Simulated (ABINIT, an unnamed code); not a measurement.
**Sr2TaGaO6 (I4/m): one start, several treatments of the self-energy**

Aim: compare treatments of exchange, screening and correlation for the gap of Sr2TaGaO6 (I4/m).

Calculated with ABINIT 10.8.3; LDA and many-body steps on it, plane waves.

## Step 1: Starting point

The structure is tetragonal, space group I4/m (No. 87). Conventional cell: a = 5.575 Å, b = 5.575 Å, c = 7.895 Å, α = 90.00°, β = 90.00°, γ = 90.00°. Nearest to Sr lie 12 O at 2.70 to 2.89 Å. Nearest to Ta lie 6 O at 1.97 to 1.98 Å. Nearest to Ga lie 6 O at 1.97 to 1.98 Å. O has 1 Ga at 1.97 Å and 1 Ta at 1.97 Å and 4 Sr at 2.79 Å nearest. Nearest to O lie 1 Ga at 1.98 Å and 1 Ta at 1.98 Å and 4 Sr at 2.70 to 2.89 Å. Farther neighbours and most contacts between anions are not listed.

The cell and positions come from the Crystallography Open Database and are kept as given unless a step says otherwise. Spin-orbit coupling is left out unless a step names it.

## Step 2: Empty states on the mesh, 2×2×2 mesh, 275 bands

This step: ABINIT 10.8.3; DFT, LDA, plane waves, norm-conserving pseudopotentials.

The sums over transitions need many empty states on a uniform mesh; this step solves for them.

File run.abi:

```
acell 3*1.0 Angstrom
rprim 
  -2.787695000000 2.787695000000 3.947450000000
  2.787695000000 -2.787695000000 3.947450000000
  2.787695000000 2.787695000000 -3.947450000000
ntypat 4
znucl 38 73 31 8
natom 10
typat 1 1 2 3 4 4 4 4 4 4
xred 
  0.750000000000 0.250000000000 0.500000000000
  0.250000000000 0.750000000000 0.500000000000
  0.500000000000 0.500000000000 0.000000000000
  0.000000000000 0.000000000000 0.000000000000
  0.249900000000 0.249900000000 0.000000000000
  0.750100000000 0.750100000000 0.000000000000
  0.232700000000 0.267100000000 0.499800000000
  0.267100000000 0.767300000000 0.034400000000
  0.767300000000 0.732900000000 0.500200000000
  0.732900000000 0.232700000000 0.965600000000
pp_dirpath "pseudos"
pseudos "Sr.upf, Ta.upf, Ga.upf, O.upf"
ecut 62
ngkpt 2 2 2
nshiftk 1
shiftk 0 0 0
kptopt 1
chksymbreak 0
iscf -2
irdden 1
istwfk *1
nband 275
nbdbuf 24
tolwfr 1e-09
nstep 60
prtvol 0
indata_prefix "in"
outdata_prefix "out"
tmpdata_prefix "tmp"
```

Command:

```sh
OMP_NUM_THREADS=4 mpirun -n 4 abinit run.abi > log
```

Numbers of over 12 decimals in the logs are rounded to 6 here.

The program printed:

```text
.Version 10.8.3 of ABINIT. v10.8.2 released Aug 2026.

 Symmetries : space group I4/m (# 87); Bravais tI (body-center tetrag.)
[... echo of the input left out ...]
== DATASET  1 ==================================================================
-   mpi_nproc: 4, omp_nthreads: 4 (-1 if OMP is not activated)

--- !DatasetInfo
iteration_state: {dtset: 1, }
dimensions: {natom: 10, nkpt: 4, mband: 275, nsppol: 1, nspinor: 1, nspden: 1, mpw: 19339, }
cutoff_energies: {ecut:  62.0, pawecutdg:  -1.0, }
[...]
2.91637    2.92102    2.92102    2.93710    2.94046    2.95740    2.95962    2.96388
   2.96388    2.96691    2.97313    3.02203    3.03291    3.03963    3.04140    3.04791
   3.06260    3.06350    3.06577
 prteigrs : prtvol=0 or 1, do not print more k-points.

== END DATASET(S) ==============================================================
================================================================================

 -outvars: echo values of variables after computation  --------
            nband         275
             nkpt           4
          spgroup          87
 [... the other variables as echoed above ...]

 Calculation completed.
```

It took 2.3 min on 4 MPI ranks of Arm Neoverse V2, shared host; peak memory 0.89 GiB.

This step gave:

* gap: 3.980 eV
* k of the valence top: 0, 0, 0
* k of the conduction bottom: 0, 0, 0
* least direct gap: 3.980 eV
* k points computed: 4
* lowest point of the top converged band, above the valence top: 71.0517 eV

On this mesh the gap is 3.980 eV.

The density comes from a self-consistent run that is not shown.

## Step 3: Screening, 2×2×2 mesh, 133 bands, screening to 114.3 eV

The RPA dielectric matrix is built and inverted for each q.

This step: RPA screening on LDA, plane waves, norm-conserving pseudopotentials.

Edit run.abi of step 2 so:

```diff
@@ -28,10 +28,11 @@
 chksymbreak 0
-iscf -2
-irdden 1
 istwfk *1
-nband 275
-nbdbuf 24
-tolwfr 1e-09
-nstep 60
-prtvol 0
+occopt 1
+irdwfk 1
+optdriver 3
+nband 133
+ecuteps 4.2
+inclvkb 2
+awtr 1
+symchi 1
 indata_prefix "in"
```

Command:

```sh
OMP_NUM_THREADS=1 mpirun -n 16 abinit run.abi > log
```

The program printed:

```text
.Version 10.8.3 of ABINIT. v10.8.2 released Aug 2026.

 Symmetries : space group I4/m (# 87); Bravais tI (body-center tetrag.)
[... echo of the input left out ...]
== DATASET  1 ==================================================================
-   mpi_nproc: 16, omp_nthreads: 1 (-1 if OMP is not activated)

--- !DatasetInfo
iteration_state: {dtset: 1, }
dimensions: {natom: 10, nkpt: 4, mband: 133, nsppol: 1, nspinor: 1, nspden: 1, mpw: 19339, }
cutoff_energies: {ecut:  62.0, pawecutdg:  -1.0, }
electrons: {nelect:   1.04000000E+02, charge:   0.00000000E+00, occopt:   1.00000000E+00, tsmear:   1.00000000E-02, }

 SCREENING: Calculation of the susceptibility and dielectric matrices

 Based on a program developped by R.W. Godby, V. Olevano, G. Onida, and L. Reining.
 Incorporated in ABINIT by V. Olevano, G.-M. Rignanese, and M. Torrent.
.Using double precision arithmetic ; gwpc =  8

[... cell and pseudopotentials left out ...]
--------------------------------------------------------------------------------

 ==== K-mesh for the wavefunctions ====
 Number of points in the irreducible wedge :     4
[... list of points left out ...]
 Together with  8 symmetry operations and time-reversal symmetry
 yields     8 points in the full Brillouin Zone.

 ==== Q-mesh for the screening function ====
 Number of points in the irreducible wedge :     4
[... list of points left out ...]
 Together with  8 symmetry operations and time-reversal symmetry
 yields     8 points in the full Brillouin Zone.

 setmesh: FFT mesh size selected  =    72x   72x   72
          total number of points  =       373248

 vcoul_init : cutoff-mode = AUXILIARY_FUNCTION
 q-points for optical limit:   1
     1)      0.000010    0.000020    0.000030

- screening: taking advantage of time-reversal symmetry
- Maximum band index for partially occupied states nbvw = 52
- Remaining bands to be divided among processors   nbcw = 81
- Number of bands treated by each node ~5

 Number of electrons calculated from density =  104.0000; Expected =  104.0000
 average of density, n =  0.125594
 r_s =    1.2387
 omega_plasma =   34.1854 [eV]

 calculating chi0 at frequencies [eV] :
  1    0.000000E+00    0.000000E+00
  2    0.000000E+00    3.418538E+01

--------------------------------------------------------------------------------
  q-point number  1        q = ( 0.000000, 0.000000, 0.000000) [r.l.u.]
--------------------------------------------------------------------------------
[... chi0 elements left out ...]
 For q-point:  0.000010 0.000020 0.000030
  dielectric constant =   4.9879
  dielectric constant without local fields =   5.5096

  Average fulfillment of the sum rule on Im[epsilon] for q-point    1 :     35.55  [%]
[... wings left out ...]
  q-point number  2        q = ( 0.500000, 0.000000, 0.000000) [r.l.u.]
--------------------------------------------------------------------------------
[... chi0 elements left out ...]
  Average fulfillment of the sum rule on Im[epsilon] for q-point    2 :     41.41  [%]

 [... 2 further q-points ...]
```

The job ended after 80 s (16 MPI ranks; peak memory 29 GiB).

This step gave:

```yaml
eps_infinity_with_local_fields_on_this_mesh_along_the_program_s_q_direction: 4.988
the_same_without_local_fields: 5.510
plasma_frequency: 34.19 eV
plane_waves_in_the_screening_matrix: 331
```

Local fields lower ε∞ by 9 %. On a Γ-centred mesh this coarse the value itself is usually too large, while a short band sum pulls it down.

## Step 4: G0W0, Godby-Needs plasmon pole

The self-energy is evaluated for the states that the input lists, and the levels follow from it, in one-shot runs by the linearised quasiparticle equation.

This step: G0W0 on LDA, plane waves, norm-conserving pseudopotentials.

Edit run.abi of step 3 so:

```diff
@@ -31,8 +31,15 @@
 irdwfk 1
-optdriver 3
+optdriver 4
 nband 133
+gwcalctyp 0
+ecutsigx 62
+symsigma 1
+nkptgw 1
+kptgw 
+  0.0000000000 0.0000000000 0.0000000000
+bdgw 
+  51 54
 ecuteps 4.2
-inclvkb 2
-awtr 1
-symchi 1
+irdscr 1
+ppmodel 1
 indata_prefix "in"
```

The program printed:

```text
.Version 10.8.3 of ABINIT. v10.8.2 released Aug 2026.

 Symmetries : space group I4/m (# 87); Bravais tI (body-center tetrag.)
[... echo of the input left out ...]
== DATASET  1 ==================================================================
-   mpi_nproc: 16, omp_nthreads: 1 (-1 if OMP is not activated)

--- !DatasetInfo
iteration_state: {dtset: 1, }
dimensions: {natom: 10, nkpt: 4, mband: 133, nsppol: 1, nspinor: 1, nspden: 1, mpw: 19339, }
cutoff_energies: {ecut:  62.0, pawecutdg:  -1.0, }
electrons: {nelect:   1.04000000E+02, charge:   0.00000000E+00, occopt:   1.00000000E+00, tsmear:   1.00000000E-02, }

 SIGMA: Calculation of the GW corrections

 Based on a program developped by R.W. Godby, V. Olevano, G. Onida, and L. Reining.
 Incorporated in ABINIT by V. Olevano, G.-M. Rignanese, and M. Torrent.
.Using double precision arithmetic ; gwpc =  8

[... cell and pseudopotentials left out ...]
--------------------------------------------------------------------------------

 ==== K-mesh for the wavefunctions ====
 Number of points in the irreducible wedge :     4
[... list of points left out ...]
 Together with  8 symmetry operations and time-reversal symmetry
 yields     8 points in the full Brillouin Zone.

 ==== Q-mesh for screening function ====
 Number of points in the irreducible wedge :     4
[... list of points left out ...]
 Together with  8 symmetry operations and time-reversal symmetry
 yields     8 points in the full Brillouin Zone.

 vcoul_init : cutoff-mode = AUXILIARY_FUNCTION
 q-points for optical limit:   1
     1)      0.000010    0.000020    0.000030
 setmesh: FFT mesh size selected  =   120x  120x  120
          total number of points  =      1728000

 Number of electrons calculated from density =  104.0000; Expected =  104.0000
 average of density, n =  0.125594
 r_s =    1.2387
 omega_plasma =   34.1854 [eV]

 === KS Band Gaps ===
  >>>> For spin  1
   Minimum direct gap =   3.9803 [eV], located at k-point      :   0.0000  0.0000  0.0000
   Fundamental gap    =   3.9803 [eV], Top of valence bands at :   0.0000  0.0000  0.0000
                                       Bottom of conduction at :   0.0000  0.0000  0.0000
 SIGMA fundamental parameters:
 PLASMON POLE MODEL  1
 number of plane-waves for SigmaX                19339
 number of plane-waves for SigmaC and W            331
 number of plane-waves for wavefunctions         19339
 number of bands                                   133
 number of independent spin polarizations            1
 number of spinorial components                      1
 number of k-points in IBZ                           4
 number of q-points in IBZ                           4
 number of symmetry operations                       8
 number of k-points in BZ                            8
 number of q-points in BZ                            8
 number of frequencies for dSigma/dE                 9
 frequency step for dSigma/dE [eV]                0.25
 number of omega for Sigma on real axis              0
 max omega for Sigma on real axis  [eV]           0.00
 zcut for avoiding poles [eV]                     0.10

 EPSILON^-1 parameters (SCR file):
 dimension of the eps^-1 matrix on file            331
 dimension of the eps^-1 matrix used               331
 number of plane-waves for wavefunctions         19339
 number of bands                                   133
 number of q-points in IBZ                           4
 number of frequencies                               2
 number of real frequencies                          1
 number of imag frequencies                          1

 matrix elements of self-energy operator (all in [eV])

 Perturbative Calculation

--- !SelfEnergy_ee
iteration_state: {dtset: 1, }
kpoint     : [   0.000,    0.000,    0.000, ]
spin       : 1
KS_gap     :    3.980
QP_gap     :    5.546
Delta_QP_KS:    1.565
data: !SigmaeeData |
     Band     E0 <VxcDFT>   SigX SigC(E0)      Z dSigC/dE  Sig(E)    E-E0       E
       51   6.480 -19.904 -24.670   4.945   0.794  -0.259 -19.762   0.143   6.622
       52   6.480 -19.904 -24.670   4.945   0.794  -0.259 -19.762   0.143   6.622
       53  10.460 -17.219 -12.351  -2.833   0.839  -0.192 -15.511   1.708  12.168
       54  10.460 -17.219 -12.351  -2.833   0.839  -0.192 -15.511   1.708  12.168

== END DATASET(S) ==============================================================
================================================================================

 -outvars: echo values of variables after computation  --------
           etotal      0.0000000000E+00
            nband         133
             nkpt           4
          spgroup          87
 [... the other variables as echoed above ...]

 Calculation completed.
```

The job ended after 10 s (16 MPI ranks; peak memory 11 GiB).

Numbers from this step:

```yaml
g0w0_gap_on_the_points_computed: 5.546 eV
starting_gap_on_the_mesh: 3.980 eV
k_of_the_valence_top: 0, 0, 0
k_of_the_conduction_bottom: 0, 0, 0
z_at_the_valence_top: 0.794
z_at_the_conduction_bottom: 0.839
least_direct_g0w0_gap_on_the_computed_points: 5.546 eV
```

The gap on the mesh goes from 3.98 eV to 5.55 eV, a correction of +1.57 eV.

## Step 5: G0W0, Hybertsen-Louie plasmon pole

Edit run.abi of step 4 so:

```diff
@@ -43,3 +43,3 @@
 irdscr 1
-ppmodel 1
+ppmodel 2
 indata_prefix "in"
```

The program printed:

```text
.Version 10.8.3 of ABINIT. v10.8.2 released Aug 2026.

 Symmetries : space group I4/m (# 87); Bravais tI (body-center tetrag.)
[... echo of the input left out ...]
== DATASET  1 ==================================================================
-   mpi_nproc: 16, omp_nthreads: 1 (-1 if OMP is not activated)

--- !DatasetInfo
iteration_state: {dtset: 1, }
dimensions: {natom: 10, nkpt: 4, mband: 133, nsppol: 1, nspinor: 1, nspden: 1, mpw: 19339, }
cutoff_energies: {ecut:  62.0, pawecutdg:  -1.0, }
electrons: {nelect:   1.04000000E+02, charge:   0.00000000E+00, occopt:   1.00000000E+00, tsmear:   1.00000000E-02, }

 SIGMA: Calculation of the GW corrections

 Based on a program developped by R.W. Godby, V. Olevano, G. Onida, and L. Reining.
 Incorporated in ABINIT by V. Olevano, G.-M. Rignanese, and M. Torrent.
.Using double precision arithmetic ; gwpc =  8

[... cell and pseudopotentials left out ...]
--------------------------------------------------------------------------------

 ==== K-mesh for the wavefunctions ====
 Number of points in the irreducible wedge :     4
[... list of points left out ...]
 Together with  8 symmetry operations and time-reversal symmetry
 yields     8 points in the full Brillouin Zone.

 ==== Q-mesh for screening function ====
 Number of points in the irreducible wedge :     4
[... list of points left out ...]
 Together with  8 symmetry operations and time-reversal symmetry
 yields     8 points in the full Brillouin Zone.

 vcoul_init : cutoff-mode = AUXILIARY_FUNCTION
 q-points for optical limit:   1
     1)      0.000010    0.000020    0.000030
 setmesh: FFT mesh size selected  =   120x  120x  120
          total number of points  =      1728000

 Number of electrons calculated from density =  104.0000; Expected =  104.0000
[...]
number of k-points in IBZ                           4
 number of q-points in IBZ                           4
 number of symmetry operations                       8
 number of k-points in BZ                            8
 number of q-points in BZ                            8
 number of frequencies for dSigma/dE                 9
 frequency step for dSigma/dE [eV]                0.25
 number of omega for Sigma on real axis              0
 max omega for Sigma on real axis  [eV]           0.00
 zcut for avoiding poles [eV]                     0.10

 EPSILON^-1 parameters (SCR file):
 dimension of the eps^-1 matrix on file            331
 dimension of the eps^-1 matrix used               331
 number of plane-waves for wavefunctions         19339
 number of bands                                   133
 number of q-points in IBZ                           4
 number of frequencies                               2
 number of real frequencies                          1
 number of imag frequencies                          1

 matrix elements of self-energy operator (all in [eV])

 Perturbative Calculation

--- !SelfEnergy_ee
iteration_state: {dtset: 1, }
kpoint     : [   0.000,    0.000,    0.000, ]
spin       : 1
KS_gap     :    3.980
QP_gap     :    6.279
Delta_QP_KS:    2.298
data: !SigmaeeData |
     Band     E0 <VxcDFT>   SigX SigC(E0)      Z dSigC/dE  Sig(E)    E-E0       E
       51   6.480 -19.904 -24.670   4.291   0.876  -0.142 -20.320  -0.416   6.064
       52   6.480 -19.904 -24.670   4.291   0.876  -0.142 -20.320  -0.416   6.064
       53  10.460 -17.219 -12.351  -2.757   0.892  -0.121 -15.336   1.883  12.343
       54  10.460 -17.219 -12.351  -2.757   0.892  -0.121 -15.336   1.883  12.343

== END DATASET(S) ==============================================================
================================================================================

 -outvars: echo values of variables after computation  --------
           etotal      0.0000000000E+00
            nband         133
             nkpt           4
          spgroup          87
 [... the other variables as echoed above ...]

 Calculation completed.
```

The job ended after 10 s (16 MPI ranks; peak memory 10 GiB; 2.7 min of CPU time).

This step gave:

- G0W0 gap on the points computed: 6.279 eV
- starting gap on the mesh: 3.980 eV
- k of the valence top: 0, 0, 0
- k of the conduction bottom: 0, 0, 0
- Z at the valence top: 0.876
- Z at the conduction bottom: 0.892
- least direct G0W0 gap on the computed points: 6.279 eV

Against G0W0 in ABINIT (2×2×2 mesh, 133 bands, screening to 114.3 eV, Godby-Needs plasmon pole), the gap moves by +0.733 eV.

## Step 6: G0W0, Engel-Farid plasmon pole

Edit run.abi of step 5 so:

```diff
@@ -43,3 +43,3 @@
 irdscr 1
-ppmodel 2
+ppmodel 4
 indata_prefix "in"
```

The program printed:

```text
.Version 10.8.3 of ABINIT. v10.8.2 released Aug 2026.

 Symmetries : space group I4/m (# 87); Bravais tI (body-center tetrag.)
[... echo of the input left out ...]
== DATASET  1 ==================================================================
-   mpi_nproc: 16, omp_nthreads: 1 (-1 if OMP is not activated)

--- !DatasetInfo
iteration_state: {dtset: 1, }
dimensions: {natom: 10, nkpt: 4, mband: 133, nsppol: 1, nspinor: 1, nspden: 1, mpw: 19339, }
cutoff_energies: {ecut:  62.0, pawecutdg:  -1.0, }
[...]
52   6.480 -19.904 -24.670   4.960   0.815  -0.228 -19.746   0.158   6.638
       53  10.460 -17.219 -12.351  -2.692   0.856  -0.168 -15.356   1.862  12.322
       54  10.460 -17.219 -12.351  -2.692   0.856  -0.168 -15.356   1.862  12.322

== END DATASET(S) ==============================================================
================================================================================

 -outvars: echo values of variables after computation  --------
           etotal      0.0000000000E+00
            nband         133
             nkpt           4
          spgroup          87
 [... the other variables as echoed above ...]

 Calculation completed.
```

Elapsed: 10 s, on 16 MPI ranks; peak memory 9 GiB.

Numbers from this step:

```
G0W0 gap on the points computed              : 5.684 eV
starting gap on the mesh                     : 3.980 eV
k of the valence top                         : 0, 0, 0
k of the conduction bottom                   : 0, 0, 0
least direct G0W0 gap on the computed points : 5.684 eV
```

Against G0W0 in ABINIT (2×2×2 mesh, 133 bands, screening to 114.3 eV, Godby-Needs plasmon pole), the gap moves by +0.138 eV.

(Continued in part 2 of 2.)

[Paths, hosts, dates, memory and timing lines, banners, echoed tables and standing remarks are left out of the program output.]

[Logs are printed without paths, hosts, clocks, repeated set-up lines and the standing remarks that a program may print on its own settings, such as how far it seeks lower states.]

[Runs of the session that timed out or met a known fault of the program may be left out.]

[Hosts, paths, dates, database ids (printed as entryN), source tags and the programs' standing remarks are cut or masked in the printed files.]

[G0W0 gaps are taken among the corrected bands and points alone; a level outside them can change the order at an edge.]

[Where the unnamed code stands beside ABINIT at settings called matched, ABINIT's density can come from a denser mesh and the files from another edition; pairs whose starting gaps differed by over 0.03 eV were left out, so agreement reads better than it is.]
